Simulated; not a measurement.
# Angle-resolved view of bilayer GeS, part 2 of 2

Wanted: the bands by layer, the work function or ionisation potential, and valence spectra of bilayer GeS.

DFT, PBEsol, plane-wave PAW, default files, scalar-relativistic (the session's first sound run).

So far, gap on the k-mesh (eV): step 2 (the crystal that the slab is cut from) 1.05.

### Step 4. Layer-resolved bands, DOS and potential (continued)

From the valence-band maximum. The planar mean, electrostatic potential by z:

```tsv
z (Å)	planar mean, electrostatic potential (eV)
0.0	4.97
0.5	4.97
1.0	4.97
1.5	4.97
2.0	4.97
2.5	4.97
3.0	4.97
3.5	4.97
4.0	4.97
4.5	4.96
5.0	4.95
5.5	4.90
6.0	4.66
6.5	3.63
7.0	-0.663
7.5	-8.28
8.0	-9.04
8.5	-2.52
9.0	1.61
9.5	-3.74
10.0	-9.45
10.5	-7.57
11.0	-0.207
11.5	2.42
12.0	-1.19
12.5	-8.50
13.0	-8.98
13.5	-2.44
14.0	1.58
14.5	-3.84
15.0	-9.45
15.5	-7.34
16.0	0.360
16.5	3.92
17.0	4.72
17.5	4.91
18.0	4.95
18.5	4.96
19.0	4.97
19.5	4.97
20.0	4.97
20.5	4.97
21.0	4.97
21.5	4.97
22.0	4.97
22.5	4.97
```

The intensity has structure finer than the step of the table below, so its rows give means over 2 eV, whole bins alone (the curve runs from -26.2 to 1.38 eV). Peaks (eV: height): Ge K-beta valence -12.9: 29.9, -3.2: 100.0; Ge K-beta valence, E along x -12.8: 33.1, -3.5: 106; Ge K-beta valence, E along y -13.0: 28.4, -2.9: 102; Ge K-beta valence, E along z -13.0: 28.5, -1.3: 111; Ge L3-N1 -7.9: 100.0, -0.9: 49.5.

Shapes are the site's partial DOS without matrix elements, which overweights lines from ligand s bands. The intensity by emission energy less the core level's binding energy, zero at the valence-band maximum; means over each step; 7 of 10 lines; values in % of the unpolarised maximum:

```tsv
emission energy less the core level's binding energy (eV)	Ge K-beta valence	Ge K-beta valence, E along x	Ge K-beta valence, E along y	Ge K-beta valence, E along z	Ge L3-N1	S K-beta	S K-beta, E along x
-24	1.08	1.08	1.06	1.10	0.434	0.287	0.289
-22	1.42	1.42	1.40	1.45	0.588	0.243	0.243
-20	2.07	2.07	2.03	2.10	0.872	0.288	0.288
-18	3.53	3.52	3.46	3.60	1.52	0.395	0.395
-16	8.27	8.14	8.13	8.54	4.29	0.670	0.659
-14	22.9	23.7	22.4	22.8	16.0	1.85	1.79
-12	23.9	27.1	22.1	22.5	13.5	2.21	2.18
-10	14.1	14.8	13.5	14.1	22.6	5.34	5.63
-8	20.9	20.8	20.7	21.2	85.0	22.6	25.0
-6	42.5	44.2	42.8	40.6	40.1	23.9	24.0
-4	90.7	97.2	91.2	83.7	20.8	74.0	75.1
-2	91.8	75.2	96.2	104	31.7	89.6	88.2
0	48.7	25.9	50.6	69.4	29.1	36.6	26.5
```

The spectra weight each projected shell by its atomic cross section (Dirac–Hartree–Slater) and angular factor, for linear light with the analyser at 30° from the polarisation. Broadening, on top of any smearing of the DOS itself: a Gaussian of 0.2 eV and a Lorentzian of 0.05 eV plus 0.05 times the binding energy (full widths), Fermi edge at 300 K. Each atom is damped by exp[−depth/(λ cos θ)], θ = 45° from the normal, λ from the universal curve. Curves are cut 10 eV under the photon energy, above any shell that the free atom's threshold puts out of reach, or at the lower edge of the window: 11.2 eV at 21.2 eV, 26.2 eV at 150 eV, 26.2 eV at 1486.7 eV, 26.2 eV at 2984.3 eV and 26.2 eV at 5950 eV. Dipole terms alone, which is rough above 3 keV; no background, satellites or final-state effects.

Share of each shell in the spectrum's area (%), by photon energy:

```tsv
shell	21.2 eV	150 eV	1486.7 eV	2984.3 eV	5950 eV
Ge 4s	0.0	1.2	7.4	18.4	36.1
Ge 4p	20.6	0.4	3.5	5.6	6.1
Ge 3d	0.0	89.3	75.2	53.7	27.8
S 3s	0.0	2.7	9.3	18.1	26.9
S 3p	79.3	6.4	4.7	4.3	3.0
```

Regions along c: top from 12.8 to 19.3 Å, middle from 10.1 to 12.8 Å. The top region's edge passes close to a layer, so the weights are only a guide.

States with weight above 0.08 nearest the zero at X of the zone, within the window kept, -7.3 to 3.8 eV (levels that the program groups as degenerate share a row):

```tsv
E (eV)	weight, total	weight, top	weight, middle
-3.26	2.00	0.74	0.51
-2.64	2.00	0.76	0.48
-2.16	2.00	0.84	0.32
-1.42	2.00	0.49	1.01
-1.11	2.00	0.93	0.14
1.67	2.00	0.74	0.51
1.84	2.00	0.78	0.44
2.38	2.00	0.70	0.60
2.87	2.00	0.76	0.48
3.65	2.00	0.79	0.42
```

States with weight above 0.08 nearest the zero at Γ of the zone, within the window kept, -7.3 to 3.8 eV (levels that the program groups as degenerate share a row):

```tsv
E (eV)	weight, total	weight, top	weight, middle
-1.97	1.00	0.39	0.21
-1.95	1.00	0.41	0.18
-1.58	1.00	0.39	0.23
-1.53	1.00	0.36	0.27
-0.55	1.00	0.34	0.31
0.00	1.00	0.32	0.36
1.57	1.00	0.41	0.18
2.50	1.00	0.35	0.30
2.68	1.00	0.39	0.22
2.88	1.00	0.42	0.16
```

States with weight above 0.08 nearest the zero at Y of the zone, within the window kept, -7.3 to 3.8 eV (levels that the program groups as degenerate share a row):

```tsv
E (eV)	weight, total	weight, top	weight, middle
-2.14	1.00	0.50	0.01
-2.13	1.00	0.32	0.36
-2.11	1.00	0.42	0.16
-1.99	1.00	0.34	0.31
-0.82	1.00	0.36	0.28
-0.56	1.00	0.40	0.20
-0.44	1.00	0.43	0.13
-0.03	1.00	0.38	0.24
1.63	1.00	0.28	0.44
2.13	1.00	0.44	0.12
```

States with weight above 0.08 nearest the zero at S of the zone, within the window kept, -7.3 to 3.8 eV (levels that the program groups as degenerate share a row):

```tsv
E (eV)	weight, total	weight, top	weight, middle
-5.07	2.00	0.66	0.69
-4.66	2.00	0.76	0.49
-4.01	2.00	0.81	0.39
-3.73	2.00	0.81	0.38
-1.70	2.00	0.71	0.57
-1.20	2.00	0.70	0.61
3.31	2.00	0.79	0.41
3.36	2.00	0.69	0.62
```

The largest force component on a free atom is 0.047 eV/Å, a little over the usual target of 0.03 eV/Å.

### Step 5. With spin–orbit coupling

This step: DFT, PBEsol, plane-wave PAW, default files, with spin-orbit coupling.

Spin–orbit coupling splits and shifts levels of heavy atoms, so the bands are solved again with spinors.

Contents of input.yaml:

```yaml
crystal:
  lattice:
    - [3.646, 0.0, 0.0]
    - [0.0, 4.299, 0.0]
    - [0.0, 0.0, 22.9215398]
  atoms:
    - { symbol: Ge, position: [0.75, 0.8819858709, 0.6654178794] }
    - { symbol: S, position: [0.25, 0.505774212, 0.6548905724] }
    - { symbol: S, position: [0.75, 0.0029122576, 0.5634821416] }
    - { symbol: Ge, position: [0.25, 0.3769045657, 0.5517523476] }
    - { symbol: Ge, position: [0.75, 0.6230954343, 0.4482476524] }
    - { symbol: S, position: [0.25, 0.9970877424, 0.4365178584] }
    - { symbol: S, position: [0.75, 0.494225788, 0.3451094276] }
    - { symbol: Ge, position: [0.25, 0.1180141291, 0.3345821206] }
kpoints:
  mp_grid: { grid: [8, 6, 1] }
  band_path:
    path:
      - [0.5, 0.0, 0.0]
      - [0.0, 0.0, 0.0]
      - [0.0, 0.5, 0.0]
      - [0.5, 0.5, 0.0]
      - [0.5, 0.0, 0.0]
    npoints: 15
scf:
  occupations: { method: fermi_dirac, width: 0.02 }
  n_extra_bands: 22
hamiltonian:
  xc: pbesol
  pseudopotentials: { kind: paw_fr }
output:
  forces: true
  write_potential: true
  volumetric_format: []
  fatbands: true
magnetization:
  noncollinear: true
  spin_orbit: true
```

Run with:

```bash
> dft run input.yaml --threads 4 --pin off --max-ram 10240MiB --backend cpu --events-out ev --progress --plain --runs-dir out
```

It took 5.4 min on 4 threads of Arm Neoverse V1, shared host; peak memory 3.2 GiB; 21 min of CPU time.

This step gave:

- free energy: -20556.0425 eV
- Fermi energy: 1.383 eV
- gap on the k-mesh: 1.406 eV
- gap on the path: 1.361 eV
- least direct gap on the path: 1.561 eV
- valence top on path: 0.0078 eV
- ionisation potential, upper face: 4.961 eV
- upper vacuum level less the lowest empty level (Kohn–Sham affinity): 3.600 eV
- ionisation potential, lower face: 4.961 eV

Electronic bands along the path, in eV, zero at the valence-band maximum; v1 is the highest filled band, c1 the lowest empty one:

```tsv
point	v4	v3	v2	v1	c1	c2	c3	c4
X	-1.11	-1.11	-1.11	-1.11	1.66	1.66	1.66	1.66
0.53 of the way	-0.49	-0.49	-0.25	-0.25	1.79	1.79	1.90	1.90
Γ	-0.55	-0.55	0.00	0.00	1.56	1.56	2.50	2.50
0.47 of the way	-0.43	-0.43	-0.36	-0.36	1.88	1.88	2.29	2.29
Y	-0.44	-0.44	-0.03	-0.03	1.62	1.62	2.13	2.13
0.47 of the way	-0.85	-0.85	-0.64	-0.64	2.57	2.57	2.72	2.72
S	-1.20	-1.20	-1.20	-1.20	3.29	3.29	3.29	3.29
0.53 of the way	-0.98	-0.98	-0.96	-0.96	2.04	2.04	2.08	2.08
X	-1.11	-1.11	-1.11	-1.11	1.66	1.66	1.66	1.66
```

Side by side:

```tsv
quantity	this run	base run	difference
ionisation potential, upper face (eV)	4.9606	4.9668	-0.00620
upper vacuum level less the lowest empty level (Kohn–Sham affinity) (eV)	3.5996	3.5948	0.00480
gap on the path (eV)	1.3615	1.372	-0.0105
gap on the k-mesh (eV)	1.4064	1.4125	-0.00608
```

On this path the gap is indirect, 1.36 eV, with the valence top between Γ and Y and the conduction bottom between X and Γ. The least direct gap is 1.56 eV.

### Step 6. Outcome

```yaml
ionisation_potential: 4.97 eV
electron_affinity_kohn_sham: 3.59 eV
```

In words: The valence top of bilayer GeS lies 4.97 eV below the vacuum and the lowest empty level 3.59 eV without spin–orbit coupling (4.96 and 3.60 eV with it). The gap on the path is indirect, from a point between Γ and Y to a point between X and Γ; with spin–orbit coupling it is indirect, from a point between Γ and Y to a point between X and Γ, 1.36 eV. The scalar-relativistic gap is 0.32 eV wider than in the crystal as given, the usual direction, since the bands that disperse along the stacking narrow in few sheets; relaxation of the sheet may add to it. At 21.2 eV the valence spectrum has its highest listed peaks within 10.8 eV at 0.6 eV (S 3p), 1.1 eV (S 3p), 2.2 eV (S 3p), 2.6 eV (S 3p) and 3.7 eV (S 3p). At 1486.7 eV the valence spectrum has its highest listed peaks within 13 eV at 1.1 eV (mixed, Ge 4s leading), 2.2 eV (S 3p), 2.6 eV (S 3p), 7.8 eV (Ge 4s) and 12.6 eV (S 3s), and the deeper Ge 3d line at 24.2 eV is higher still (without the spin–orbit splitting that a measurement shows). The shell named is the one with most of the intensity, cross sections included, not always the one with most states there. In the main run, from 1486.7 eV towards hard X-rays the Ge 4s share grows by 29 points, as its cross section falls more slowly with photon energy than those of the shells it gains on. With spin-orbit coupling on, the ionisation potential stays within 0.02 eV. The in-plane lattice is the parent's, not this functional's own, and band edges are sensitive to such strain. Where the k-mesh misses a band edge that the path finds, ionisation potential and affinity are moved to the path's edges (steps: bands and soc). Semilocal functionals put filled localised shells such as Ge 3d too near the top of the filled states. The affinity uses the Kohn–Sham gap, which is too small, so the true affinity is lower and the true ionisation potential usually higher.

[Logs are printed without paths, hosts, clocks, repeated set-up lines and the standing remarks that a program may print on its own settings, such as how far it seeks lower states.]

[Hosts, paths, dates, database ids (printed as entryN), source tags and the programs' standing remarks are cut or masked in the printed files.]

[Maps of the electrostatic potential energy from the program leave out the sawtooth potential of an applied field or a dipole correction, so their vacuum need not be flat; work functions include it.]
